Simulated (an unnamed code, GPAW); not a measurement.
# TlS3Br (model structure): second-harmonic generation and kin

Wanted: χ(2) of TlS3Br (model structure) below and across the gap. The cell was made here by substitution or stacking, whether or not such a phase is known. It was built so: All I replaced by Br and O replaced by S in the R3m structure of TlIO3. The cell is first relaxed with the unnamed code.

Main program and level: GPAW 26.7.0; DFT, PBE, plane-wave PAW (GPAW data sets), scalar-relativistic, independent-particle second-harmonic generation.

This is a report of a sequence of runs, with most program output left out.

## 1. Set-up

It takes space group R3m (No. 160, trigonal). The conventional cell has a = 7.455 Å, b = 7.455 Å, c = 9.424 Å, α = 90.00°, β = 90.00°, γ = 120.00°. Nearest to Tl lie 3 S at 3.48 Å. Br has 3 S at 2.15 Å nearest. Nearest to S lie 1 Br at 2.15 Å. All I replaced by Br and O replaced by S in the R3m structure of TlIO3. Farther neighbours and most contacts between anions are not listed.

Structure file:

```cif
data_structure
_symmetry_space_group_name_H-M 'P 1'
_symmetry_Int_Tables_number 1
_cell_length_a 5.3284
_cell_length_b 5.3284
_cell_length_c 5.3284
_cell_angle_alpha 88.777
_cell_angle_beta 88.777
_cell_angle_gamma 88.777
_cell_volume 151.18
loop_
_atom_site_label
_atom_site_type_symbol
_atom_site_fract_x
_atom_site_fract_y
_atom_site_fract_z
_atom_site_occupancy
Tl1 Tl 0.00875 0.00875 0.00875 1
Br2 Br 0.50187 0.50187 0.50187 1
S3 S 0.46190 0.46190 0.90329 1
S4 S 0.46190 0.90329 0.46190 1
S5 S 0.90329 0.46190 0.46190 1
```

## 2. Relaxation

Spectra hang on bond lengths, so the cell is first brought to its minimum.

This step: DFT, PBE, plane-wave PAW, default files, scalar-relativistic, relaxation (unnamed code).

Input file input.yaml:

```yaml
crystal:
  lattice:
    - [3.7273484, 2.1519856, 3.14134488]
    - [-3.7273484, 2.1519856, 3.14134488]
    - [0.0, -4.30397121, 3.14134488]
  atoms:
    - { symbol: Tl, position: [0.00875085, 0.00875085, 0.00875085] }
    - { symbol: Br, position: [0.50186733, 0.50186733, 0.50186733] }
    - { symbol: S, position: [0.46189709, 0.46189709, 0.90328765] }
    - { symbol: S, position: [0.46189709, 0.90328765, 0.46189709] }
    - { symbol: S, position: [0.90328765, 0.46189709, 0.46189709] }
kpoints:
  mp_grid: { grid: [4, 4, 4] }
scf:
  occupations: { method: fermi_dirac, width: 0.05 }
hamiltonian:
  xc: pbe
output:
  forces: true
  stress: true
relax:
  f_tol: 0.02
  max_steps: 50
  cell: {}
```

The run is started by

```sh
$ dft run input.yaml --threads 1 --pin off --max-ram 4096MiB --backend cpu --events-out ev --progress --plain --runs-dir out
```

Elapsed: 79 s, on 1 thread of Arm Neoverse V2, shared host; peak memory 0.36 GiB.

Step by step (22 of 23):

| step | energy less that of the first step (eV) | largest force component (eV/Å) | pressure (GPa) | volume (Å³) |
| --- | --- | --- | --- | --- |
| 1 | 0.0000 | 1.2648 | 1.83 | 151.18 |
| 2 | -0.4113 | 0.2047 | -0.34 | 152.47 |
| 3 | -0.5560 | 0.1186 | -0.51 | 148.91 |
| 4 | -0.7379 | 0.2928 | 0.52 | 139.88 |
| 5 | -0.8706 | 0.4113 | 1.28 | 136.82 |
| 6 | -0.9885 | 0.7008 | 1.95 | 137.97 |
| 7 | -1.3013 | 1.9369 | 3.80 | 139.03 |
| 8 | -2.1083 | 0.4561 | 5.92 | 140.52 |
| 9 | -2.7795 | 0.3424 | 1.81 | 158.64 |
| 10 | -2.9084 | 1.3495 | 1.49 | 178.56 |
| 11 | -3.0894 | 0.8019 | 0.92 | 179.03 |
| 13 | -3.2339 | 0.2334 | 0.09 | 177.67 |
| 14 | -3.2872 | 0.2779 | -0.06 | 172.85 |
| 15 | -3.3507 | 0.3611 | 0.09 | 167.45 |
| 16 | -3.3813 | 0.2456 | 0.66 | 163.54 |
| 17 | -3.3823 | 0.1290 | -0.16 | 168.48 |
| 18 | -3.4016 | 0.0796 | 0.12 | 168.27 |
| 19 | -3.3348 | 0.6221 | 0.31 | 166.33 |
| 20 | -3.4082 | 0.0240 | 0.02 | 169.53 |
| 21 | -3.4091 | 0.0155 | 0.02 | 170.86 |
| 22 | -3.4092 | 0.0037 | 0.00 | 171.25 |
| 23* | -3.4108 | 0.0035 | 0.01 | 171.25 |

Relaxation steps marked * repeat the geometry before them on a plane-wave basis chosen anew for their cell, so energy and pressure can jump there. Other such steps can lie between the rows shown. Relaxation step 19 was tried and not accepted.

Forces are held to the 6 operations that the run works with; a distortion that breaks them can't arise in this run.

| conventional cell, symmetrised | before | after | change |
| --- | --- | --- | --- |
| a (Å) | 7.455 | 7.704 | +3.3 % |
| b (Å) | 7.455 | 7.704 | +3.3 % |
| c (Å) | 9.424 | 9.996 | +6.1 % |
| volume (Å³/atom) | 30.24 | 34.25 | +13.3 % |

The atoms that moved most (Å, as changes of fractional coordinates times the final cell):

| atom | dx | dy | dz | length |
| --- | --- | --- | --- | --- |
| Br2 | 0.000 | 0.000 | 1.399 | 1.399 |
| S4 | -1.096 | 0.633 | -0.258 | 1.291 |
| S5 | 1.096 | 0.633 | -0.258 | 1.291 |
| S3 | 0.000 | -1.265 | -0.258 | 1.291 |
| Tl1 | 0.000 | 0.000 | -0.624 | 0.624 |

Final coordinates:

```cif
data_structure
_symmetry_space_group_name_H-M 'P 1'
_symmetry_Int_Tables_number 1
_cell_length_a 5.5574
_cell_length_b 5.5574
_cell_length_c 5.5574
_cell_angle_alpha 87.754
_cell_angle_beta 87.754
_cell_angle_gamma 87.754
_cell_volume 171.25
loop_
_atom_site_label
_atom_site_type_symbol
_atom_site_fract_x
_atom_site_fract_y
_atom_site_fract_z
_atom_site_occupancy
Tl1 Tl 0.94635 0.94635 0.94635 1
Br2 Br 0.64178 0.64178 0.64178 1
S3 S 0.34123 0.34123 0.06712 1
S4 S 0.34123 0.06712 0.34123 1
S5 S 0.06712 0.34123 0.34123 1
```

The relaxation ends with a largest force component of 0.0035 eV/Å and a pressure of 0.01 GPa.

## 3. Ground state

The self-consistent density comes first; it also tells whether there is a gap, which decides the occupations and the need for a Drude term.

This step: DFT, PBE, plane-wave PAW (GPAW data sets), scalar-relativistic, ground state (GPAW 26.7.0).

Input file gs.py:

```python
from ase import Atoms
from ase.dft.bandgap import bandgap
from gpaw import GPAW, PW, FermiDirac

atoms = Atoms(['Tl', 'Br', 'S', 'S', 'S'],
              cell=[[3.85190443, 2.22389806, 3.33192196],
                    [-3.85190443, 2.22389806, 3.33192196],
                    [0.00000000, -4.44779612, 3.33192195]],
              scaled_positions=[[0.94635365, 0.94635365, 0.94635365],
                                [0.64177659, 0.64177659, 0.64177659],
                                [0.34122635, 0.34122635, 0.06711708],
                                [0.34122635, 0.06711708, 0.34122635],
                                [0.06711708, 0.34122635, 0.34122635]],
              pbc=[True, True, True])
atoms.calc = GPAW(mode=PW(400), xc='PBE', kpts={'size': (4, 4, 4), 'gamma': True},
                  occupations=FermiDirac(0.05), maxiter=150, txt='gs.txt')
print('energy (eV)', atoms.get_potential_energy())
print('Fermi level (eV)', atoms.calc.get_fermi_level())
print('valence electrons', atoms.calc.get_number_of_electrons())
print('gap (eV)', bandgap(atoms.calc, output=None)[0])
print('direct gap (eV)', bandgap(atoms.calc, direct=True, output=None)[0])
atoms.calc.write('gs.gpw')
```

The run is started by

```sh
$ OMP_NUM_THREADS=1 python gs.py
```

Read-outs, printed or worked out from the files:

| Item | Value |
| --- | --- |
| energy | -16.04 eV |
| Fermi energy | 2.049 eV |
| gap on the k-mesh | 1.600 eV |
| direct gap on the mesh | 1.742 eV |
| electrons | 38 |

There is a gap, 1.60 eV on this mesh (points off the mesh can give less).

## 4. Momentum matrix elements

Second-order sums need momentum matrix elements between all pairs of bands on a mesh that isn't folded by the point group.

This step: DFT, PBE, plane-wave PAW (GPAW data sets), scalar-relativistic, bands at fixed density, momentum matrix elements (GPAW 26.7.0).

Input file nlo.py:

```python
from ase.dft.bandgap import bandgap
from gpaw import GPAW, FermiDirac
from gpaw.nlopt.matrixel import make_nlodata

calc = GPAW('gs.gpw').fixed_density(kpts={'size': (4, 4, 4), 'gamma': True}, nbands=44, convergence={'bands': 38},
                                    occupations=FermiDirac(0.001), symmetry={'point_group': False, 'time_reversal': True}, txt='nlo.txt')
print('gap (eV)', bandgap(calc, output=None)[0])
print('direct gap (eV)', bandgap(calc, direct=True, output=None)[0])
print('top band over the Fermi level (eV)', min(calc.get_eigenvalues(kpt=k)[37] for k in range(len(calc.get_ibz_k_points()))) - calc.get_fermi_level())
calc.write('nlo.gpw', mode='all')
make_nlodata('nlo.gpw', ni=0, nf=38).write('mml.npz')
```

The run is started by

```sh
$ OMP_NUM_THREADS=1 python nlo.py
```

## 5. Second-harmonic generation

χ(2) couples two photons to one and vanishes in a crystal with a centre of inversion.

This step: DFT, PBE, plane-wave PAW (GPAW data sets), scalar-relativistic, independent-particle second-harmonic generation (GPAW 26.7.0).

Input file shg.py:

```python
import numpy as np
from gpaw.mpi import world
from gpaw.nlopt.basic import NLOData
from gpaw.nlopt.shg import get_shg

nlodata = NLOData.load('mml.npz', comm=world)
w = np.linspace(0.05, 6, 121)
for pol in ['xxy', 'xxz', 'zxx', 'zzz']:
    x = get_shg(nlodata, freqs=w, eta=0.1, pol=pol, eshift=0, gauge='lg', out_name=f'shg_{pol}.npy')
    np.savetxt(f'shg_{pol}.txt', np.c_[w, x[1].real * 1e12, x[1].imag * 1e12], fmt='%.5g', header='eV, Re and Im chi(2) in pm/V')
```

The run is started by

```sh
$ OMP_NUM_THREADS=1 python shg.py
```

Numbers from this step:

```
largest chi(2) component at low energy : 134.3 pm/V
largest chi(2) at a resonance          : 659.3 pm/V
```

Sum at mesh points, not converged in k. |χ(2)(−2ω;ω,ω)| against pump photon energy:

| pump photon energy (eV) | xxy (pm/V) | xxz (pm/V) | zxx (pm/V) | zzz (pm/V) |
| --- | --- | --- | --- | --- |
| 0.25 | 140 | 55.0 | 70.4 | 39.2 |
| 0.50 | 162 | 63.4 | 82.4 | 49.5 |
| 0.75 | 216 | 84.7 | 115 | 79.4 |
| 1.00 | 317 | 109 | 163 | 120 |
| 1.25 | 405 | 189 | 247 | 210 |
| 1.50 | 432 | 211 | 129 | 222 |
| 1.75 | 632 | 158 | 184 | 120 |
| 2.00 | 561 | 98.2 | 96.9 | 192 |
| 2.25 | 376 | 126 | 210 | 200 |
| 2.50 | 259 | 136 | 87.0 | 332 |
| 2.75 | 249 | 95.0 | 42.4 | 416 |
| 3.00 | 375 | 227 | 22.6 | 329 |
| 3.25 | 137 | 165 | 38.8 | 229 |
| 3.50 | 332 | 91.9 | 77.0 | 205 |
| 3.75 | 445 | 64.0 | 63.4 | 163 |
| 4.00 | 207 | 38.7 | 13.1 | 346 |
| 4.25 | 117 | 25.7 | 11.6 | 296 |
| 4.50 | 94.6 | 46.4 | 33.9 | 85.4 |
| 4.75 | 39.0 | 115 | 9.77 | 122 |
| 5.00 | 16.4 | 81.0 | 30.5 | 136 |
| 5.25 | 42.7 | 52.7 | 14.8 | 125 |
| 5.50 | 64.2 | 37.6 | 18.4 | 169 |
| 5.75 | 117 | 14.7 | 46.8 | 49.6 |
| 6.00 | 84.0 | 22.0 | 36.5 | 58.8 |

## 6. Velocity gauge

The velocity gauge, for one component; compare its broadening with the earlier run's before reading heights.

Input file shg.py:

```python
import numpy as np
from gpaw.mpi import world
from gpaw.nlopt.basic import NLOData
from gpaw.nlopt.shg import get_shg

nlodata = NLOData.load('mml.npz', comm=world)
w = np.linspace(0.05, 6, 121)
for pol in ['xxy']:
    x = get_shg(nlodata, freqs=w, eta=0.05, pol=pol, eshift=0, gauge='vg', out_name=f'shg_{pol}.npy')
    np.savetxt(f'shg_{pol}.txt', np.c_[w, x[1].real * 1e12, x[1].imag * 1e12], fmt='%.5g', header='eV, Re and Im chi(2) in pm/V')
```

The run is started by

```sh
$ OMP_NUM_THREADS=1 python shg.py
```

This step gave:

- largest chi(2) component at low energy: 135.0 pm/V
- largest chi(2) at a resonance: 880.9 pm/V

Sum at mesh points, not converged in k. The |χ(2)(−2ω;ω,ω)|, xxy by pump photon energy:

pump photon energy (eV), |χ(2)(−2ω;ω,ω)|, xxy (pm/V) and a bar:
```
     0.25        141 ####
     0.50        163 #####
     0.75        222 #######
     1.00        358 ############
     1.25        462 ################
     1.50        413 ##############
     1.75        828 ##############################
     2.00        668 ########################
     2.25        400 ##############
     2.50        272 #########
     2.75        261 ########
     3.00        476 #################
     3.25        164 #####
     3.50        419 ##############
     3.75        729 ##########################
     4.00        259 ########
     4.25        137 ####
     4.50        126 ###
     4.75         98 ##
     5.00         38 
     5.25         55 #
     5.50         95 ##
     5.75        167 #####
     6.00         89 ##
```

The low-energy χ(2) xxy goes from 134 to 135 pm/V.

## 7. What came out

| Item | Value |
| --- | --- |
| largest chi(2) component at low energy (second-harmonic generation, xxy) | 134 pm/V |
| largest chi(2) component at low energy (velocity gauge, xxy) | 135 pm/V |

**Reading.** χ(2) at low energy, read on the largest component that both runs hold, changes by under 1 % in “velocity gauge”. The largest component at low energy is 134 pm/V; the highest resonance of the components run reaches 659 pm/V on the program's fine grid, a height that hangs on mesh and broadening. The velocity gauge needs far more bands than the length gauge, so a difference between the two shows the truncation of the band sum. Heights and fine structure depend on the k-mesh and the broadening typed. These are independent-particle sums without local fields or excitons, and a gap that is too small makes χ(2) too large. Spin-orbit coupling is left out although heavy atoms are present. Second-order sums converge slowly in k, and this mesh is coarse, so single components can be off by a large factor. Besides steps told in other documents, this task had 1 run with a known fault of program or setting; those not told in a step above aren't shown.

[Machine, clock and banner lines and Python warnings are left out of the logs.]

[Logs are printed without paths, hosts, clocks, repeated set-up lines and the standing remarks that a program may print on its own settings, such as how far it seeks lower states.]

[Hosts, paths, dates, database ids (printed as entryN), source tags and the programs' standing remarks are cut or masked in the printed files.]
